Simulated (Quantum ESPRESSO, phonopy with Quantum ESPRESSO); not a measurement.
# Mass-only local-mode frequency of lithium on a potassium site in KBr

## What is wanted

A light impurity can vibrate above the phonon band of its host and absorb infrared light where the pure crystal has no one-phonon absorption. Such a line can identify the impurity and its site. For lithium replacing potassium in rock-salt KBr, this memo asks where the line would lie if only the mass on the site changed. That frequency is the baseline from which a change in the forces can be judged.

## Model

Let one site carry the mass $m=M(1-\epsilon)$ instead of $M$, with every force constant left as in the host. The change $\Delta M=-\epsilon M$ acts on the three displacements of that site, so it is a perturbation of rank three. Cubic symmetry separates the three directions and makes them alike. In the harmonic approximation, the displacement $u_0$ of the site along one direction obeys

$$u_0=\epsilon\omega^2\left[\int\frac{g(\omega')\,d\omega'}{\omega^2-\omega'^2}\right]u_0 ,$$

where $g$ is the partial density of states of the potassium site, normalised to one. The bracket is the host's Green's function at the site, apart from a factor $1/M$. A local mode therefore requires

$$\frac1\epsilon=F(\omega^2),\qquad F(\omega^2)=\omega^2\int\frac{g(\omega')\,d\omega'}{\omega^2-\omega'^2}.$$

Above the band the integrand can be expanded:

$$\frac1\epsilon=1+\frac{\langle\omega^2\rangle}{\omega^2}+\frac{\langle\omega^4\rangle}{\omega^4}+\dots$$

Keeping only the first moment gives $\omega^2=\langle\omega^2\rangle\,\epsilon/(1-\epsilon)$. Keeping two moments gives a quadratic in $1/\omega^2$.

A simpler picture holds all neighbours still. The on-site force constant is $\Phi=M\langle\omega^2\rangle$, so this rigid cage gives $\omega^2=\langle\omega^2\rangle M/m$. The same result follows from the full equation if all the weight of $g$ sits at one frequency. Since $1/(1-t)$ is convex, any spread of $g$ raises $F$ and puts the true root above the rigid-cage value.

The slope of $F$ at the root gives the impurity's share of the mode's kinetic energy:

$$p=\frac{1-\epsilon}{-\epsilon^2\omega^2\,dF/d\omega^2}.$$

It equals one for the rigid cage.

## Host data

| quantity | symbol | value | unit | origin |
| --- | --- | --- | --- | --- |
| mass of K | $M$ | 39.1 | u | tabulated atomic mass |
| mass of Li | $m$ | 6.94 | u | tabulated atomic mass |
| upper edge of the host's (broadened) phonon density of states | $\tilde\nu_{\max}$ | 160 | cm⁻¹ | computed [1] |

[1] Computed: Quantum ESPRESSO runs, post-processed by phonopy 4.10.0, DFT PBE, scalar-relativistic, plane waves, GBRV ultrasoft pseudopotentials.

Constants: $e$ = 1.6022×10⁻¹⁹ C; $u$ = 1.6605×10⁻²⁷ kg; $c$ = 2.9979×10⁸ m/s.

The host phonons were computed with the PBE functional. The starting structure of one or more of the runs came from the Crystallography Open Database. The density of states of the potassium site, gathered into eight bins, is as follows.

Partial phonon density of states of K, normalised, in eight equal bins (computed: Quantum ESPRESSO runs, post-processed by phonopy 4.10.0, DFT PBE, scalar-relativistic, plane waves, GBRV ultrasoft pseudopotentials):

| centre (cm⁻¹) | weight |
| --- | --- |
| 10.0 | 0.00285 |
| 30.0 | 0.0261 |
| 50.0 | 0.0868 |
| 70.0 | 0.0604 |
| 90.0 | 0.107 |
| 110 | 0.427 |
| 130 | 0.226 |
| 150 | 0.0637 |

## Working

Frequencies are given as wavenumbers, $\tilde\nu=\omega/2\pi c$. Trapezoidal integration of $\tilde\nu^2g$ and $\tilde\nu^4g$ over the full curve gives

$$\tilde\nu_2=\langle\tilde\nu^2\rangle^{1/2}=108.7\ \text{cm}^{-1},\qquad \tilde\nu_4=\langle\tilde\nu^4\rangle^{1/4}=113.7\ \text{cm}^{-1}.$$

Sums over the bins, each weight multiplied by the second or fourth power of its centre, reproduce both closely.

The mass defect is

$$\epsilon=1-\frac mM=1-\frac{6.940}{39.10}=0.8225 .$$

For the on-site force constant, the factor 100 turns cm⁻¹ into m⁻¹, and $10^{-20}/e$ turns J/m² into eV/Å²:

$$\Phi=\frac{39.10\times1.6605\times10^{-27}\,(2\pi\times2.9979\times10^{8}\times100\times108.7)^2\times10^{-20}}{1.6022\times10^{-19}}=1.70\ \text{eV/Å}^2 .$$

**Rigid cage.**

$$\tilde\nu^{(0)}=\tilde\nu_2\sqrt{\frac Mm}=108.7\sqrt{\frac{39.10}{6.940}}=258.0\ \text{cm}^{-1}$$

Its ratio to the band top is

$$\frac{\tilde\nu^{(0)}}{\tilde\nu_{\max}}=\frac{258.0}{160}=1.61 ,$$

so the mode is well clear of the band and the expansion converges.

**First moment only.**

$$\tilde\nu^{(1)}=\tilde\nu_2\sqrt{\frac{\epsilon}{1-\epsilon}}=108.7\sqrt{\frac{0.8225}{1-0.8225}}=234.0\ \text{cm}^{-1}$$

**Two moments.** The equation is

$$\left(\frac1\epsilon-1\right)\tilde\nu^4-\tilde\nu_2^2\,\tilde\nu^2-\tilde\nu_4^4=0 .$$

The square root in its solution is

$$\sqrt{108.7^4+4\left(\frac1{0.8225}-1\right)113.7^4}=\sqrt{2.839\times10^{8}}=16850\ \text{cm}^{-2},$$

and the positive root gives

$$\tilde\nu^{(2)}=\sqrt{\frac{108.7^2+16850}{2(1/0.8225-1)}}=257.7\ \text{cm}^{-1}.$$

**Full Green's function.** Above the band $F$ falls steadily with frequency, so bisection finds the single root. The rigid-cage value is a safe lower limit, and 300 cm⁻¹ serves as an upper one. At each midpoint, the lower limit is moved up if $F>1/\epsilon$; otherwise the upper limit is moved down. With the full density of states the root is 263.1 cm⁻¹. For a hand check, $F$ can be replaced by the sum of $w_i/(1-\tilde\nu_i^2/\tilde\nu^2)$ over the bins, with weights $w_i$ and centres $\tilde\nu_i$.

| step | symbol | value | unit |
| --- | --- | --- | --- |
| root of the second moment ⟨ν̃²⟩ | $\tilde\nu_2$ | 108.7 | cm⁻¹ |
| fourth root of the fourth moment ⟨ν̃⁴⟩ | $\tilde\nu_4$ | 113.7 | cm⁻¹ |
| mass defect | $\epsilon$ | 0.8225 | – |
| on-site force constant | $\Phi$ | 1.70 | eV/Å² |
| rigid cage | $\tilde\nu^{(0)}$ | 258.0 | cm⁻¹ |
| first term of the expansion | $\tilde\nu^{(1)}$ | 234.0 | cm⁻¹ |
| two terms | $\tilde\nu^{(2)}$ | 257.7 | cm⁻¹ |
| rigid-cage value over the top of the band | $\tilde\nu^{(0)}/\tilde\nu_{\max}$ | 1.61 | – |

| quantity | model | reference value | unit | model less reference |
| --- | --- | --- | --- | --- |
| rigid cage | 258.0 | 263.1 (a) | cm⁻¹ | −5.1 (−1.9 %) |
| first term | 234.0 | 263.1 (a) | cm⁻¹ | −29.1 (−11.1 %) |
| two terms | 257.7 | 263.1 (a) | cm⁻¹ | −5.4 (−2.1 %) |

(a) Root of the Green's-function equation with the full partial density of states, by bisection.

## What the comparison shows

The reference solves the same mass-defect model with the same host phonons. The differences therefore measure only the shortcuts in solving it.

The first-moment estimate is 29.1 cm⁻¹ low. Because $\epsilon/(1-\epsilon)=M/m-1$, it loses one whole $\langle\omega^2\rangle$ from the rigid-cage value of $\omega^2$. That accounts for 24.0 cm⁻¹ of the miss. The remaining 5.1 cm⁻¹ is the effect of the spread of $g$, which the rigid cage omits: the neighbours move against the lithium and stiffen the mode.

The two-moment estimate includes part of that spread but drops all higher moments, every one of which is positive. Its near equality with the rigid-cage value is a coincidence of two different omissions.

## Answer and its doubt

With only the mass changed, the computed local mode lies at 263 cm⁻¹. If all host frequencies are scaled by one factor, the root scales by the same factor. PBE commonly makes alkali-halide phonons several per cent too soft, so the mass-only value is probably low by a similar fraction.

This is not where lithium in KBr should be sought. Experiment finds a low-frequency resonance inside the acoustic range. A lighter mass alone can't lower the frequency, so the forces on the lithium must be much weaker than those on potassium.

The likely reason is the small size of the ion. At a cubic site, the Coulomb field of fixed point ions gives no net harmonic restoring force. The restoring force rests largely on overlap repulsion from the bromide neighbours, which is weak for lithium in a cage sized for potassium, and polarisation of the neighbours reduces it further.

The rigid-cage law $\omega\propto\sqrt{\Phi/m}$ shows the scale of the change. Softening by a factor of roughly 2.6 would already bring the mode down to the band top, and the observed resonance requires much more.

## What would do better

The next calculation should relax a supercell containing lithium, obtain the force constants around it, and put their changes into the Green's function along with the mass. The energy should also be mapped for finite lithium displacements, because a nearly cancelled harmonic force leaves the anharmonic terms in control.

Far-infrared spectra of crystals doped with separated lithium isotopes would test the result. For a mode carried by lithium alone, the frequency ratio of the two isotopes should approach the inverse square root of their mass ratio, a shift of roughly 8%.

## Range of the formula

The local-mode equation holds for isolated impurities, small harmonic vibrations and unchanged force constants. The moment expansion also needs a root well above the band.

- **Smaller mass defect:** as the root nears the band top, the full integral is needed. Below a threshold there is no local mode.
- **Softer coupling:** once the mode enters the band it becomes a resonance with a width, and the Green's function is complex. If the central force constant turns negative, the ion moves off centre and can tunnel between equivalent positions.
- **Higher temperature:** thermal expansion and anharmonicity shift and broaden the line. The mass-only mode lies below twice the band top, so decay into two host phonons is possible even at low temperature.
- **Heavier doping:** neighbouring lithium ions couple and split the line, and a cluster or alloy calculation takes over.

Measured cost of this study's runs, whether or not they are used above (Quantum ESPRESSO's pw.x, PBE, KBr, cutoff 40 Ry), on shared hosts:

| run | atoms | k-mesh | supercell | hardware | runs | wall time |
| --- | --- | --- | --- | --- | --- | --- |
| SCF | 2 | 6×6×6 | – | 4 MPI ranks of Arm Neoverse V2 | 1 | 3.5 s |
| cell relaxation | 2 | 6×6×6 | – | 4 MPI ranks of Arm Neoverse V2 | 1 | 23 s |
| SCF | 2 | 8×8×8 | – | 4 MPI ranks of Arm Neoverse V2 | 6 | 6.3 to 8 s each |
| SCF | 16 in the unit cell | 2×2×2 | 2×2×2 | 2 MPI ranks of Arm Neoverse V2 | 7 | 3.6 to 4.4 min each |

[This study's Quantum ESPRESSO runs used version 7.5.]
